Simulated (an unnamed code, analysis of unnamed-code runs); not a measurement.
# Si (Fd-3m): Tl_Si, q = +1

One charge state (+1) of a substitutional impurity in Si (Fd-3m), run in a cell of 216 host atoms with 1 Si taken out and 1 Tl put in.

Program: the unnamed code. Level of theory: plane-wave PAW DFT, r2SCAN; relaxation and single points of a defect supercell at fixed charge in a uniform background. Results are calculated unless marked as measured.

## Step 1: The starting structure

The cell holds 216 atoms: 215 Si and 1 Tl. Its edges and angles: a = 16.333 Å, b = 16.333 Å, c = 16.333 Å, α = 90.0°, β = 90.0°, γ = 90.0°. It derives from Si (space group Fd-3m). Nearest the centre at fractional (0.417, 0.417, 0.417): Tl109 at 0.00 Å, Si108 at 2.36 Å, Si107 at 2.36 Å, Si106 at 2.36 Å, Si105 at 2.36 Å, Si78 at 3.85 Å, Si31 at 3.85 Å, Si16 at 3.85 Å. The cell carries charge +1.

Screening for the image-charge correction: ε∞ = 13.32, ε0 = 13.32, computed on the host (DFPT, PBEsol, on the r2SCAN cell), and a cell off the functional's own equilibrium shifts the ionic part.

The cell's shortest repeat is 16.3 Å.

The run is spin-polarised, with the moment locked to 2 μB.

## Step 2: Relaxation, r2SCAN

Random displacements of about 0.05 Å break the site symmetry at the start, so that the relaxation can reach a distorted minimum if there is one. Forces are taken at the zone centre alone. The cell holds 1 electron fewer than the neutral one, with a uniform background that keeps it neutral on the whole. The moment is locked at 2 μB to get this spin state; other moments, where tried, are runs of their own.

qp1_M2.relax_smeared/input.yaml

```yaml
crystal:
  lattice:
    - [16.33273869, 0.0, 0.0]
    - [0.0, 16.33273869, 0.0]
    - [0.0, 0.0, 16.33273869]
  atoms:
    - { symbol: Si, position: [0.0, 0.0, 0.0] }
    - { symbol: Si, position: [0.0, 0.16666667, 0.16666667] }
[... 9 atom lines left out ...]
    - { symbol: Si, position: [0.16666667, 0.16666667, 0.33333333] }
[... 3 atom lines left out ...]
    - { symbol: Si, position: [0.25, 0.25, 0.41666667] }
[... 14 atom lines left out ...]
    - { symbol: Si, position: [0.25, 0.41666667, 0.25] }
[... 3 atom lines left out ...]
    - { symbol: Si, position: [0.16666667, 0.33333333, 0.5] }
    - { symbol: Si, position: [0.16666667, 0.5, 0.33333333] }
    - { symbol: Si, position: [0.08333333, 0.41666667, 0.41666667] }
[... 1 atom line left out ...]
    - { symbol: Si, position: [0.25, 0.41666667, 0.58333333] }
    - { symbol: Si, position: [0.25, 0.58333333, 0.41666667] }
[... 3 atom lines left out ...]
    - { symbol: Si, position: [0.16666667, 0.5, 0.66666667] }
[... 14 atom lines left out ...]
    - { symbol: Si, position: [0.16666667, 0.66666667, 0.5] }
[... 14 atom lines left out ...]
    - { symbol: Si, position: [0.33333333, 0.16666667, 0.16666667] }
[... 3 atom lines left out ...]
    - { symbol: Si, position: [0.41666667, 0.25, 0.25] }
[... 3 atom lines left out ...]
    - { symbol: Si, position: [0.33333333, 0.16666667, 0.5] }
[... 1 atom line left out ...]
    - { symbol: Si, position: [0.5, 0.16666667, 0.33333333] }
    - { symbol: Si, position: [0.41666667, 0.08333333, 0.41666667] }
    - { symbol: Si, position: [0.41666667, 0.25, 0.58333333] }
[... 1 atom line left out ...]
    - { symbol: Si, position: [0.58333333, 0.25, 0.41666667] }
[... 3 atom lines left out ...]
    - { symbol: Si, position: [0.5, 0.16666667, 0.66666667] }
[... 5 atom lines left out ...]
    - { symbol: Si, position: [0.33333333, 0.5, 0.16666667] }
    - { symbol: Si, position: [0.5, 0.33333333, 0.16666667] }
[... 1 atom line left out ...]
    - { symbol: Si, position: [0.41666667, 0.41666667, 0.08333333] }
    - { symbol: Si, position: [0.41666667, 0.58333333, 0.25] }
    - { symbol: Si, position: [0.58333333, 0.41666667, 0.25] }
[... 1 atom line left out ...]
    - { symbol: Si, position: [0.33333333, 0.33333333, 0.33333333] }
    - { symbol: Si, position: [0.33333333, 0.5, 0.5] }
    - { symbol: Si, position: [0.5, 0.33333333, 0.5] }
    - { symbol: Si, position: [0.5, 0.5, 0.33333333] }
    - { symbol: Tl, position: [0.41666667, 0.41666667, 0.41666667] }
    - { symbol: Si, position: [0.41666667, 0.58333333, 0.58333333] }
    - { symbol: Si, position: [0.58333333, 0.41666667, 0.58333333] }
    - { symbol: Si, position: [0.58333333, 0.58333333, 0.41666667] }
    - { symbol: Si, position: [0.33333333, 0.33333333, 0.66666667] }
[... 2 atom lines left out ...]
    - { symbol: Si, position: [0.5, 0.5, 0.66666667] }
    - { symbol: Si, position: [0.41666667, 0.41666667, 0.75] }
[... 5 atom lines left out ...]
    - { symbol: Si, position: [0.5, 0.66666667, 0.16666667] }
[... 5 atom lines left out ...]
    - { symbol: Si, position: [0.33333333, 0.66666667, 0.33333333] }
[... 1 atom line left out ...]
    - { symbol: Si, position: [0.5, 0.66666667, 0.5] }
[... 1 atom line left out ...]
    - { symbol: Si, position: [0.41666667, 0.75, 0.41666667] }
[... 20 atom lines left out ...]
    - { symbol: Si, position: [0.66666667, 0.16666667, 0.5] }
[... 15 atom lines left out ...]
    - { symbol: Si, position: [0.66666667, 0.5, 0.16666667] }
[... 6 atom lines left out ...]
    - { symbol: Si, position: [0.66666667, 0.33333333, 0.33333333] }
    - { symbol: Si, position: [0.66666667, 0.5, 0.5] }
[... 2 atom lines left out ...]
    - { symbol: Si, position: [0.75, 0.41666667, 0.41666667] }
[... 3 atom lines left out ...]
    - { symbol: Si, position: [0.66666667, 0.33333333, 0.66666667] }
[... 15 atom lines left out ...]
    - { symbol: Si, position: [0.66666667, 0.66666667, 0.33333333] }
[... 14 atom lines left out ...]
    - { symbol: Si, position: [0.91666667, 0.91666667, 0.75] }
  host:
    repeats: [3, 3, 3]
    atoms:
      - { symbol: Si, position: [0.0, 0.0, 0.0] }
      - { symbol: Si, position: [0.0, 0.5, 0.5] }
      # ... 6 more atoms of the perfect host
total_charge: 1
basis:
  ecutwfc: 500
  xc_grid: 2
hamiltonian:
  xc: r2scan
kpoints:
  mp_grid: { grid: [1, 1, 1] }
magnetization:
  spin_polarized: true
  initial_magnetization: 2
  spin_locking: { lock_magnetization: hard }
scf:
  occupations: { method: fermi_dirac, width: 0.01 }
  max_iter: 100
output:
  forces: true
  charged_corrections:
    epsilon: 13.32
    static_epsilon: 13.32
    defect_position: [0.416667, 0.416667, 0.416667]
relax:
  f_tol: 0.01
  max_steps: 80
  random_displacement: { amplitude: 0.05, seed: 3475 }
checkpoint:
  write: "../qp1_M2.relax_smeared.run"
  compress: false
  write_wavefunctions: true
  write_every: 100000
```

Launch:

```sh
> dft run input.yaml --threads 12 --pin off --max-ram 56524MiB --backend cuda --events-out ev --progress --plain --runs-dir out
```

Log:

```text
[... repeated set-up lines and file paths are left out, and long positions are rounded to six places ...]
Warning: This run holds its total moment fixed (magnetization.spin_locking.lock_magnetization: hard) and mixes its density by anderson or broyden (scf.mixing.algorithm, typed or taken by auto). Slabs  [...]
Engine: dft, aarch64-unknown-linux-gnu
[...]
Pseudopotential: Si, paw, valence charge 4, recommended cutoff 500 eV (meta_gga), Si.paw
Pseudopotential: Tl, paw, valence charge 13, recommended cutoff 500 eV (meta_gga), Tl.paw
Functional definition: r2SCAN
[...]
Crystal: 216 atoms, lattice volume = 4356.894 Å³
Basis set: ecut = 500 eV, 110699 PW (Γ), exchange–correlation on 240×240×240 points (8 copies of the dense FFT grid, shifted against one another)
Bands: 653, of which v1, the nominal top of the filled ones, is band 436 counted from 1 (435 counted from 0)
[...]
relax step   1: F+E_penalty+E_count = -148854.57410949 eV  Δ(F+E_penalty+E_count) = +0.000e0 eV  max|allowed force component| = 2.234e0 eV/Å  Δτ_max = 0.0000 Å  (12 SCF iters, dr2 threshold 2.50e-6 eV [...]
[... the SCF cycles and remarks between the steps are left out from here to the last step ...]
relax step   7: F+E_penalty+E_count = -148859.02770916 eV  Δ(F+E_penalty+E_count) = -1.933e-3 eV  max|allowed force component| = 1.922e-2 eV/Å  Δτ_max = 0.0073 Å  (9 SCF iters, accepted)
relax step  10: F+E_penalty+E_count = -148859.02876247 eV  Δ(F+E_penalty+E_count) = -2.376e-4 eV  max|allowed force component| = 1.503e-2 eV/Å  Δτ_max = 0.0100 Å  (8 SCF iters, dr2 threshold 2.01e-7 e [...]
[...]
SCF 12 converged in 2 iterations: F = -148859.028946 eV  dr2 = 1.78e-8
[...]
relax step  13: F+E_penalty+E_count = -148859.02899498 eV  Δ(F+E_penalty+E_count) = -4.864e-5 eV  max|allowed force component| = 2.571e-3 eV/Å  Δτ_max = 0.0020 Å  (6 SCF iters, accepted)
[...]
```

The job ended after 49 s (1 × NVIDIA GB200 with 12 threads of Arm Neoverse V2, shared host; peak memory 6.2 GiB; 2.1 min of CPU time).

The steps of the relaxation:

| step | energy less that of the first step (eV) | largest force component (eV/Å) |
| --- | --- | --- |
| 1 | 0.0000 | 2.2343 |
| 3 | -4.3961 | 0.5763 |
| 5 | -4.4312 | 0.2137 |
| 7 | -4.4536 | 0.0192 |
| 9 | -4.4544 | 0.0172 |
| 11 | -4.4548 | 0.0079 |
| 13 | -4.4549 | 0.0026 |

Relaxation step 5 was tried and not accepted.

The atoms that moved most (Å, from the sites as typed, ahead of the random displacement, the mean shift of all atoms taken out):

| atom | dx | dy | dz | length |
| --- | --- | --- | --- | --- |
| Si108 | 0.118 | 0.095 | -0.118 | 0.192 |
| Si107 | 0.119 | -0.118 | 0.094 | 0.192 |
| Si105 | -0.095 | -0.118 | -0.118 | 0.192 |
| Si106 | -0.110 | 0.110 | 0.109 | 0.190 |
| Si40 | -0.040 | 0.041 | 0.017 | 0.060 |
| Si110 | -0.017 | 0.040 | 0.040 | 0.059 |
| Si39 | -0.040 | 0.017 | 0.039 | 0.059 |
| Si88 | 0.037 | -0.037 | 0.004 | 0.053 |

The largest force component ends at 0.0026 eV/Å, within the tolerance of 0.01 eV/Å. The energy fell by 4.45 eV, counted from the randomly displaced start.

Neighbours of Tl109 at the end:

| atom | distance (Å) |
| --- | --- |
| Si106 | 2.517 |
| Si107 | 2.559 |
| Si105 | 2.559 |
| Si108 | 2.560 |
| Si39 | 3.880 |
| Si110 | 3.881 |
| Si40 | 3.882 |
| Si86 | 3.885 |
| Si111 | 3.885 |
| Si102 | 3.885 |
| Si31 | 3.885 |
| Si16 | 3.885 |
| Si112 | 3.885 |
| Si103 | 3.926 |
| Si78 | 3.927 |
| Si88 | 3.927 |

## Step 3: Single point on the relaxed structure

This run also reports how far each state near the gap is spread, and the spin density at the nuclei.

qp1_M2.point/input.yaml

```yaml
crystal:
  checkpoint: "../qp1_M2.relax_smeared.run"
  host: checkpoint
total_charge: 1
basis:
  ecutwfc: 500
  xc_grid: 2
hamiltonian:
  xc: r2scan
kpoints:
  mp_grid: { grid: [1, 1, 1] }
magnetization:
  spin_polarized: true
  initial_magnetization: 2
  spin_locking: { lock_magnetization: hard }
scf:
  occupations: { method: fermi_dirac, width: 0.01 }
  max_iter: 100
output:
  forces: true
  eigenvalues: true
  charged_corrections:
    epsilon: 13.32
    static_epsilon: 13.32
    defect_position: [0.416667, 0.416667, 0.416667]
  eigenstates: { localisation: true }
  populations: true
  efg: {}
  band_densities: [{ bands: [v1, v1] }, { bands: [c1, c1] }]
  write_density: true
  write_potential: true
  volumetric_format: npy
  elf: true
checkpoint:
  read: "../qp1_M2.relax_smeared.run"
  write: "../qp1_M2.point.run"
  compress: false
  write_wavefunctions: false
  write_every: 100000
```

Log:

```text
Warning: at least one further symmetry operation maps every atom of the structure, as the run holds it, onto an atom to within 3.50e-5 (fractional), and is not used: no operation is sought that the at [...]
[...]
crystal.checkpoint: the structure is that of <dir>, a `relax` run, at its step 13: its result, under r2scan at a charge of 1 e; 216 atoms read, 0 with a starting moment; crystal.structure_sha256 for t [...]
Tl: output.efg is read without spin–orbit coupling, which moves field gradients at and beside such atoms by some per cent and up to a factor of two; PAW files take it under magnetization.noncollinear  [...]
[...]
Crystal: 216 atoms, lattice volume = 4356.894 Å³
Basis set: ecut = 500 eV, 110699 PW (Γ), exchange–correlation on 240×240×240 points (8 copies of the dense FFT grid, shifted against one another)
Bands: 653, of which v1, the nominal top of the filled ones, is band 436 counted from 1 (435 counted from 0)
[...]
k-points: 1
[...]
SCF 1 converged in 2 iterations: F = -148859.028995 eV  dr2 = 1.45e-8
[...]
SCF converged after 2 iterations
[...]
spilling = 0.009744 (of n_electrons = 872.000000)
--- Band densities, each state counted as filled ---
[...]
```

Elapsed: 26 s, on 1 × NVIDIA GB200 with 12 threads; peak memory 4.6 GiB.

From eigenstates.tsv, first k-point; energies on the run's zero. The participation number counts the atoms that a state is spread over, of 216; bands count from 0.

| spin | band | energy (eV) | occupation | participation | largest share on | share |
| --- | --- | --- | --- | --- | --- | --- |
| down | 429 | 5.549 | 1.00 | 148.8 | Si98 | 0.01 |
| down | 430 | 5.550 | 1.00 | 148.8 | Si129 | 0.01 |
| down | 431 | 5.805 | 1.00 | 47.7 | Si106 | 0.10 |
| down | 432 | 5.860 | 1.00 | 55.9 | Si107 | 0.08 |
| down | 433 | 5.861 | 1.00 | 55.7 | Si108 | 0.08 |
| down | 434 | 6.194 | 0.94 | 101.9 | Si106 | 0.05 |
| down | 435 | 6.257 | 0.03 | 74.1 | Si107 | 0.06 |
| down | 436 | 6.258 | 0.03 | 73.6 | Si108 | 0.06 |
| down | 437 | 7.025 | 0.00 | 169.5 | Si155 | 0.01 |
| down | 438 | 7.025 | 0.00 | 173.7 | Si196 | 0.01 |
| down | 439 | 7.025 | 0.00 | 186.9 | Si148 | 0.01 |
| up | 431 | 5.774 | 1.00 | 49.8 | Si105 | 0.09 |
| up | 432 | 5.774 | 1.00 | 49.4 | Si107 | 0.09 |
| up | 433 | 5.781 | 1.00 | 47.3 | Si106 | 0.10 |
| up | 434 | 6.180 | 1.00 | 116.6 | Si106 | 0.05 |
| up | 435 | 6.184 | 1.00 | 130.4 | Si107 | 0.04 |
| up | 436 | 6.184 | 1.00 | 129.3 | Si108 | 0.04 |
| up | 437 | 7.019 | 0.00 | 184.5 | Si148 | 0.01 |
| up | 438 | 7.019 | 0.00 | 180.9 | Si216 | 0.01 |
| up | 439 | 7.019 | 0.00 | 170.1 | Si155 | 0.01 |
| up | 440 | 7.021 | 0.00 | 170.5 | Si149 | 0.01 |
| up | 441 | 7.021 | 0.00 | 170.7 | Si149 | 0.01 |

Under r2SCAN at the zone centre alone, the highest filled state is spin down, spread over 102 of 216 atoms, and the lowest empty one, 0.06 eV above it, is spin down, spread over 74 of 216 atoms.

The largest moments in the atoms' spheres: Si108 0.04, Si105 0.04, Si107 0.04, Tl109 0.03, Si201 0.01, Si123 0.01 μB.

Isotropic hyperfine couplings from the contact spin densities (Fermi contact term with core polarisation, no dipolar part), the largest:

| atom | isotope | distance from the centre (Å) | contact spin density (e/Å³) | A (MHz) |
| --- | --- | --- | --- | --- |
| Tl109 | 205Tl | 0.03 | -3.08 | -599.0 |
| Si108 | 29Si | 2.55 | 0.156 | -10.3 |
| Si105 | 29Si | 2.55 | 0.155 | -10.2 |
| Si107 | 29Si | 2.55 | 0.152 | -10.0 |
| Si123 | 29Si | 5.96 | 0.0567 | -3.7 |
| Si201 | 29Si | 5.96 | 0.0565 | -3.7 |
| Si27 | 29Si | 5.97 | 0.0564 | -3.7 |
| Si12 | 29Si | 5.97 | 0.0562 | -3.7 |
| Si92 | 29Si | 5.96 | 0.0559 | -3.7 |
| Si185 | 29Si | 5.96 | 0.0558 | -3.7 |

From the caveats of place-levels on the r2SCAN run of this state at the zone centre alone, each cut to its opening words:

- charge +1 (2 μB): it parts from the run at its places by a charge that spreads by about 4.5 Å along one vector (2.8 Å or more is wide), by its potential at epsilon 13.32, taken [...]
- charge +1 (2 μB): its only k-point is the zone centre, where a defect's energies can be off by tenths of an eV or more
- charge +1 (2 μB): flagged: stability check not made

## Step 4: Results

- charge: +1
- total moment: 2.00 μB, locked in the input
- energy gained in the first finished relaxation of this state as set up: 4.45 eV, from the randomly displaced start
- largest displacement from the ideal sites: 0.19 Å
- neighbours of Tl109: Si 2.52, Si 2.56, Si 2.56, Si 2.56, Si 3.88, Si 3.88, Si 3.88, Si 3.88, Si 3.88, Si 3.89, Si 3.89, Si 3.89, Si 3.89, Si 3.93 Å
- move of Tl109 off its site: 0.03 Å
- highest filled state at the first k-point: spin down, spread over 102 of 216 atoms
- lowest empty state at the first k-point: 0.06 eV above it, spin down, spread over 74 of 216 atoms

**Reading.** At charge +1 the cell relaxes by 4.45 eV from its start (a figure that depends in part on that start) in its first finished relaxation; after the last one (r2SCAN) atoms stand up to 0.19 Å from the ideal sites; at the first k-point the highest filled state is spread over 102 of 216 atoms and the lowest empty one lies 0.06 eV above it. place-levels (r2SCAN) holds charge +1 at 2 μB (lowest) and 0 μB (0.00 eV over the lowest), and puts (+1/0) at 0.07 eV above the valence top, with a gap of 0.77 eV. The energy fell by 4.455 eV from the randomly displaced start; against the sites as typed, Si108 ends farthest off, by 0.19 Å, once the mean shift is taken out. Against a neutral run at the same places, place-levels reads the difference in charge as wide (4.53 Å where it is widest against the cell, wide from 2.83 Å); the carrier so read can be that of either run. Under r2SCAN the spin or a carrier reads as spread out; as far as it is, those hyperfine couplings shrink as the cell grows and aren't those of a centre alone. What this leaves open: r2SCAN makes the gap too small and tends to spread out bound carriers; spin–orbit coupling, which can matter with heavy atoms, is left out.

[Logs are printed without paths, hosts, clocks, repeated set-up lines and the standing remarks that a program may print on its own settings, such as how far it seeks lower states.]

[Hosts, paths, dates, database ids (printed as entryN), source tags and the programs' standing remarks are cut or masked in the printed files.]

[A defect's name tells the site on which it was built; relaxed atoms can leave that site.]

[For some hosts the program warned that the k-mesh of the response run may be too coarse for force constants and the static dielectric constant; such warnings are not shown here.]
